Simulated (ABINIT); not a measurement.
Two runs on CdTe (F-43m).

```
Cd Te
1.0
     0.00000    3.24000    3.24000
     3.24000    0.00000    3.24000
     3.24000    3.24000    0.00000
Cd Te
1 1
Direct
  0.00000 0.00000 0.00000
  0.25000 0.25000 0.25000
```

The cell and positions come from the Crystallography Open Database and are kept as given unless a step says otherwise. Spin-orbit coupling is left out unless a run names it.

The first (ABINIT, G0W0 on PBE, norm-conserving files, 4×4×4 mesh, 200 bands, screening to 163.3 eV, Godby-Needs plasmon pole) moved the gap on the mesh from 0.77 eV to 1.54 eV.

Q: What gap does the second give (ABINIT, evGW on PBE, norm-conserving files, 4×4×4 mesh, 200 bands, screening to 163.3 eV, Godby-Needs plasmon pole, carried to self-consistency)?

1.81 eV, that is +0.26 eV from the first. Updating W too weakens the screening and widens the gap further.

The 4×4×4 mesh is coarse for this cell, which bears on the long-range parts of exchange and screening.

In the updated screening the q = 0 part is built from Kohn-Sham bands under a rigid shift, the other q from the quasiparticle levels.

Wall times in the study that this comes from, which may hold more runs than are used here (ABINIT, PBE, CdTe, 2 atoms, cutoff 47 Ha), all on 4 MPI ranks of Arm Neoverse V1, shared host:

| run | k-mesh | bands | screening cutoff | frequencies | runs | wall time |
| --- | --- | --- | --- | --- | --- | --- |
| SCF | 6×6×6 | – | – | – | 1 | 44 s |
| bands | – | – | – | – | 1 | 55 s |
| states at fixed density | 4×4×4 | 220 | – | – | 1 | 2.7 min |
| screening | 4×4×4 | 200 | 6 Ha | plasmon pole | 1 | 4.6 min |
| G0W0 self-energy | 4×4×4 | 200 | 6 Ha | plasmon pole | 1 | 22 s |
| evGW0 self-energy, one cycle | 4×4×4 | 200 | 6 Ha | plasmon pole | 4 | 10 min each |
| screening, one cycle | 4×4×4 | 200 | 6 Ha | plasmon pole | 6 | 37 s to 3.8 min each |
| evGW self-energy, one cycle | 4×4×4 | 200 | 6 Ha | plasmon pole | 3 | 10 min each |

Each time is that of one step. Some steps read the files of earlier runs, which need not all be listed here.

[Paths, hosts, dates, memory and timing lines, banners, echoed tables and standing remarks are left out of the program output.]

[Logs are printed without paths, hosts, clocks, repeated set-up lines and the standing remarks that a program may print on its own settings, such as how far it seeks lower states.]

[Runs of the session that timed out or met a known fault of the program may be left out.]

[Hosts, paths, dates, database ids (printed as entryN), source tags and the programs' standing remarks are cut or masked in the printed files.]

[G0W0 gaps are taken among the corrected bands and points alone; a level outside them can change the order at an edge.]

[Where the unnamed code stands beside ABINIT at settings called matched, ABINIT's density can come from a denser mesh and the files from another edition; pairs whose starting gaps differed by over 0.03 eV were left out, so agreement reads better than it is.]
